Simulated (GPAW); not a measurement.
## CdSe (Cadmoselite): changed settings of a GW run in GPAW

Aim: change inputs of a GW run on CdSe (Cadmoselite) and see what moves.

Method: LDA and many-body steps on it, plane waves, in GPAW 26.7.0.

The database entry behind the starting cell differs from later determinations by our own check (inner coordinate of an old entry), so it need not match the best structure at ambient conditions.

**1. Starting point**

It takes space group P6_3mc (No. 186, hexagonal). The conventional cell has a = 4.300 Å, b = 4.300 Å, c = 7.020 Å, α = 90.00°, β = 90.00°, γ = 120.00°. Nearest to Cd lie 4 Se at 2.61 to 2.70 Å. Nearest to Se lie 4 Cd at 2.61 to 2.70 Å. Farther neighbours and most contacts between anions are not listed.

Coordinates:

```cif
data_structure
_symmetry_space_group_name_H-M 'P 1'
_symmetry_Int_Tables_number 1
_cell_length_a 4.3000
_cell_length_b 4.3000
_cell_length_c 7.0200
_cell_angle_alpha 90.000
_cell_angle_beta 90.000
_cell_angle_gamma 120.000
_cell_volume 112.41
loop_
_atom_site_label
_atom_site_type_symbol
_atom_site_fract_x
_atom_site_fract_y
_atom_site_fract_z
_atom_site_occupancy
Cd1 Cd 0.33333 0.66667 0.00000 1
Cd2 Cd 0.66667 0.33333 0.50000 1
Se3 Se 0.33333 0.66667 0.38500 1
Se4 Se 0.66667 0.33333 0.88500 1
```

The cell and positions come from the Crystallography Open Database and are kept as given unless a step says otherwise.

**2. Base**

This step: GPAW 26.7.0; G0W0 on LDA, plane waves, PAW.

G0W0 replaces the xc potential by the self-energy, built once from these orbitals. Only a window of levels is corrected, while the sums run over the empty bands that the input names.

run.py reads:

```python
import json
import numpy as np
from gpaw.mpi import world
from gpaw.response.g0w0 import G0W0

gw = G0W0('full.gpw',
    filename='gw',
    kpts=[0],
    bands=(16, 20),
    ecut=75,
    nbands=165,
    integrate_gamma='WS',
    ppa=True)
gw.calculate()
res = {mode: {k: v for k, v in r.items() if k != 'sigma_eskwn'}
       for mode, r in gw.all_results.items()}

if world.rank == 0:
    with open('result.json', 'w') as f:
        json.dump(res, f, default=lambda x: x.tolist())
```

Launch:

```bash
mpirun -n 4 gpaw python run.py
```

Numbers of over 12 decimals in the logs are rounded to 6 here.

What it wrote:

```text
Using integrator: PointIntegrator
FrequencyGridDescriptor(from 0.000+0.000j to 0.000+27.211j eV, 2 points)
Nonperiodic BCs:  [False False False]
Using integrator: PointIntegrator
FrequencyGridDescriptor(from 0.000+0.000j to 0.000+27.211j eV, 2 points)
Nonperiodic BCs:  [False False False]
  ___  _ _ _
 |   || | | |
 | | || | | |
 |__ ||_____|
 |___|

BZ k-points: Symmetries present (total): 6

  [... matrices ...]
18 k-points: 3 x 3 x 2 Monkhorst-Pack grid + [0.000000,0.000000,1/4]
6 k-points in the irreducible part of the Brillouin zone
       k-points in crystal coordinates                weights
   0:     0.00000000    0.00000000    0.00000000          1/18
   1:     0.00000000    0.00000000    0.50000000          1/18
   2:     0.33333333    0.00000000    0.00000000          6/18
   3:     0.33333333    0.00000000    0.50000000          6/18
   4:     0.33333333    0.33333333    0.00000000          2/18
   5:     0.33333333    0.33333333    0.50000000          2/18

Distributing spins, k-points and bands (1 x 1 x 4) over 4 processes
Number of blocks: 1

Quasi particle states:
k-points (IBZ indices): [0]
Band range: (16, 20)
  [... matrices ...]
Computational parameters:
Plane wave cut-off: 75 eV
Number of bands: 165
Coulomb cutoff: None
Broadening: 0.1 eV

fxc modes: GW
Kernel: RPA
Using Godby-Needs plasmon-pole approximation:
  Fitting energy: i*E0, E0 = 1.000 Hartree
Summing all q:

Calculating screened Coulomb potential
No Coulomb truncation
FrequencyGridDescriptor(from 0.000+0.000j to 0.000+27.211j eV, 2 points)
Removing empty qpoint cache files...

Calculating chi0 body with:
    Ground state adapter containing:
    Number of spins: 1
    Number of kpoints: 18
    Number of irreducible kpoints: 6
    Number of completely occupied states: 18
    Number of partially occupied states: 18
    Occupied states memory: 5.537109375 M / cpu

    Linear response parametrization:
    q_c: [0.0, 0.0, 0.0]
    Number of frequency points: 2
    Planewave cutoff: 75.0
    Number of bands: 165
    Number of planewaves: 147
    Broadening (eta): 1e-06
    comm.size: 4
    kncomm.size: 4
    blockcomm.size: 1

    Memory estimate of potentially large arrays:
        chi0_wGG: 0.659454 M / cpu
Integrating chi0 body.

Symmetries of q_c:
    Direct symmetries (Uq -> q): 6
    Indirect symmetries (TUq -> q): 6
In total 12 allowed symmetries.

  [... matrices ...]
6 groups of equivalent kpoints. 66.666667% reduction.

Integral kind: response function
Integrating chi0 head and wings.

Symmetries of q_c:
    Direct symmetries (Uq -> q): 6
    Indirect symmetries (TUq -> q): 6
In total 12 allowed symmetries.

  [... matrices ...]
6 groups of equivalent kpoints. 66.666667% reduction.

Integral kind: response function wings

Calculating chi0 body with:
    Ground state adapter containing:
    Number of spins: 1
    Number of kpoints: 18
    Number of irreducible kpoints: 6
    Number of completely occupied states: 18
    Number of partially occupied states: 18
    Occupied states memory: 5.537109375 M / cpu

[... the further q-points ...]

Results:
f:      Occupation numbers
eps:     KS-eigenvalues [eV]
vxc:     KS vxc [eV]
exx:     Exact exchange [eV]
sigma:   Self-energies [eV]
dsigma:  Self-energy derivatives
Z:       Renormalization factors
qp:      QP-energies [eV]

k-point 0 (0): (0.000, 0.000, 0.000)                GW
band       f     eps     vxc     exx   sigma  dsigma       Z      qp
                                                                   GW
  16   1.000   3.318 -17.911 -20.309   2.279  -0.270   0.787   3.224
  17   1.000   3.318 -17.911 -20.309   2.279  -0.270   0.787   3.224
  18   0.000   3.741 -13.595  -9.392  -3.296  -0.242   0.805   4.472
  19   0.000   5.208 -13.016  -8.331  -3.744  -0.243   0.804   5.965
```

It took 30 s on 4 MPI ranks of AMD EPYC 7R43, shared host; peak memory 1.4 GiB.

This step gave:

```yaml
g0w0_gap_on_the_points_computed: 1.248 eV
least_direct_g0w0_gap_on_the_computed_points: 1.248 eV
z_at_the_valence_top: 0.7871
z_at_the_conduction_bottom: 0.8053
starting_gap_on_the_mesh: 0.4228 eV
k_of_the_valence_top: 0, 0, 0
k_of_the_conduction_bottom: 0, 0, 0
```

The gap on the mesh goes from 0.42 eV to 1.25 eV, a correction of +0.82 eV.

**3. Fit frequency of the plasmon pole**

Edit run.py of step 2 so:

```diff
@@ -9,6 +9,7 @@
     bands=(16, 20),
-    ecut=75,
-    nbands=165,
+    ecut=100,
+    nbands=255,
     integrate_gamma='WS',
-    ppa=True)
+    ppa=True,
+    E0=15.0)
 gw.calculate()
```

Launch:

```bash
mpirun -n 4 gpaw python run.py
```

What it wrote:

```text
Using integrator: PointIntegrator
FrequencyGridDescriptor(from 0.000+0.000j to 0.000+15.000j eV, 2 points)
Nonperiodic BCs:  [False False False]
Using integrator: PointIntegrator
FrequencyGridDescriptor(from 0.000+0.000j to 0.000+15.000j eV, 2 points)
Nonperiodic BCs:  [False False False]
  ___  _ _ _
 |   || | | |
 | | || | | |
 |__ ||_____|
 |___|

BZ k-points: Symmetries present (total): 6

  [... matrices ...]
18 k-points: 3 x 3 x 2 Monkhorst-Pack grid + [0.000000,0.000000,1/4]
6 k-points in the irreducible part of the Brillouin zone
       k-points in crystal coordinates                weights
   0:     0.00000000    0.00000000    0.00000000          1/18
   1:     0.00000000    0.00000000    0.50000000          1/18
   2:     0.33333333    0.00000000    0.00000000          6/18
   3:     0.33333333    0.00000000    0.50000000          6/18
   4:     0.33333333    0.33333333    0.00000000          2/18
   5:     0.33333333    0.33333333    0.50000000          2/18

Distributing spins, k-points and bands (1 x 1 x 4) over 4 processes
Number of blocks: 1

Quasi particle states:
k-points (IBZ indices): [0]
Band range: (16, 20)
  [... matrices ...]
Computational parameters:
Plane wave cut-off: 100 eV
Number of bands: 255
Coulomb cutoff: None
Broadening: 0.1 eV

fxc modes: GW
Kernel: RPA
Using Godby-Needs plasmon-pole approximation:
  Fitting energy: i*E0, E0 = 0.551 Hartree
Summing all q:

Calculating screened Coulomb potential
No Coulomb truncation
FrequencyGridDescriptor(from 0.000+0.000j to 0.000+15.000j eV, 2 points)
Removing empty qpoint cache files...

Calculating chi0 body with:
    Ground state adapter containing:
    Number of spins: 1
    Number of kpoints: 18
    Number of irreducible kpoints: 6
    Number of completely occupied states: 18
    Number of partially occupied states: 18
    Occupied states memory: 5.537109375 M / cpu

    Linear response parametrization:
    q_c: [0.0, 0.0, 0.0]
    Number of frequency points: 2
    Planewave cutoff: 100.0
    Number of bands: 255
    Number of planewaves: 251
    Broadening (eta): 1e-06
    comm.size: 4
    kncomm.size: 4
    blockcomm.size: 1

    Memory estimate of potentially large arrays:
        chi0_wGG: 1.922638 M / cpu
Integrating chi0 body.

Symmetries of q_c:
    Direct symmetries (Uq -> q): 6
    Indirect symmetries (TUq -> q): 6
In total 12 allowed symmetries.

  [... matrices ...]
6 groups of equivalent kpoints. 66.666667% reduction.

Integral kind: response function
Integrating chi0 head and wings.

Symmetries of q_c:
    Direct symmetries (Uq -> q): 6
    Indirect symmetries (TUq -> q): 6
In total 12 allowed symmetries.

  [... matrices ...]
6 groups of equivalent kpoints. 66.666667% reduction.

Integral kind: response function wings

Calculating chi0 body with:
    Ground state adapter containing:
    Number of spins: 1
    Number of kpoints: 18
    Number of irreducible kpoints: 6
    Number of completely occupied states: 18
    Number of partially occupied states: 18
    Occupied states memory: 5.537109375 M / cpu

[... the further q-points ...]

Results:
f:      Occupation numbers
eps:     KS-eigenvalues [eV]
vxc:     KS vxc [eV]
exx:     Exact exchange [eV]
sigma:   Self-energies [eV]
dsigma:  Self-energy derivatives
Z:       Renormalization factors
qp:      QP-energies [eV]

k-point 0 (0): (0.000, 0.000, 0.000)                GW
band       f     eps     vxc     exx   sigma  dsigma       Z      qp
                                                                   GW
  16   1.000   3.318 -17.911 -20.309   2.177  -0.300   0.769   3.148
  17   1.000   3.318 -17.911 -20.309   2.177  -0.300   0.769   3.148
  18   0.000   3.741 -13.595  -9.392  -3.321  -0.265   0.790   4.438
  19   0.000   5.208 -13.016  -8.331  -3.767  -0.266   0.790   5.933
```

Wall time 49 s (4 MPI ranks); peak memory 1.8 GiB.

Numbers from this step:

| Quantity | Value |
| --- | --- |
| G0W0 gap on the points computed | 1.291 eV |
| least direct G0W0 gap on the computed points | 1.291 eV |
| Z at the valence top | 0.7690 |
| Z at the conduction bottom | 0.7903 |
| starting gap on the mesh | 0.4228 eV |
| k of the valence top | 0, 0, 0 |
| k of the conduction bottom | 0, 0, 0 |

Against G0W0 in GPAW (3×3×2 mesh, 165 bands, screening to 75 eV, Godby-Needs plasmon pole), the gap moves by +0.043 eV.

**4. Point outside the list**

Edit run.py of step 3 so:

```diff
@@ -7,3 +7,3 @@
     filename='gw',
-    kpts=[0],
+    kpts=[11],
     bands=(16, 20),
@@ -12,4 +12,3 @@
     integrate_gamma='WS',
-    ppa=True,
-    E0=15.0)
+    ppa=True)
 gw.calculate()
```

Launch:

```bash
mpirun -n 4 gpaw python run.py
```

What it wrote:

```text
Using integrator: PointIntegrator
FrequencyGridDescriptor(from 0.000+0.000j to 0.000+27.211j eV, 2 points)
Nonperiodic BCs:  [False False False]
Using integrator: PointIntegrator
FrequencyGridDescriptor(from 0.000+0.000j to 0.000+27.211j eV, 2 points)
Nonperiodic BCs:  [False False False]
  ___  _ _ _
 |   || | | |
 | | || | | |
 |__ ||_____|
 |___|

--- the script ended with ---
IndexError: index 11 is out of bounds for axis 0 with size 6
```

Wall time 14 s (4 MPI ranks); peak memory 0.62 GiB.

The run stopped with an error after 14 s.

The program's words: IndexError: index 11 is out of bounds for axis 0 with size 6

The fault put into this input: point outside the list.

**5. The runs together**

Times are wall times on 4 MPI ranks of AMD EPYC 7R43, shared host, good to a factor of about two.

```csv
run,mesh,bands,screening cutoff (eV),DFT gap (eV),gap on the mesh (eV),direct (eV),time
base,3×3×2,165,75,0.423,1.248,1.248,30 s
fit frequency of the plasmon pole,3×3×2,255,100,0.423,1.291,1.291,49 s
```

**6. Summary of results**

```
base                              : 1.248 eV
fit frequency of the plasmon pole : 1.291 eV
known limits                      : not at the basis limit; no spin-orbit coupling; coarse k mesh
```

**Reading.** Fit frequency of the plasmon pole: +0.043 eV against base (keys changed: ecut_chi, nbands and E0; the shift is their joint effect). Bands and cutoff are finite, so the gap is not at the basis limit. The miss can reach some tenths of an eV and take either sign; the mesh is an error of its own. These stock PAW sets were not made for GW; the filled d or f shell of Se lies in the frozen core, which bears on start and correction. In the G0W0 runs levels were corrected at 1 k point alone, so a gap called «on the mesh» is the least over those, and an edge elsewhere would be missed. The 3×3×2 mesh is coarse for this cell, which bears on the long-range parts of exchange and screening. The many-body steps are scalar-relativistic: spin-orbit coupling is not in them.

[Paths, hosts, dates, memory and timing lines, banners, echoed tables and standing remarks are left out of the program output.]

[Logs are printed without paths, hosts, clocks, repeated set-up lines and the standing remarks that a program may print on its own settings, such as how far it seeks lower states.]

[Runs of the session that timed out or met a known fault of the program may be left out.]

[Hosts, paths, dates, database ids (printed as entryN), source tags and the programs' standing remarks are cut or masked in the printed files.]
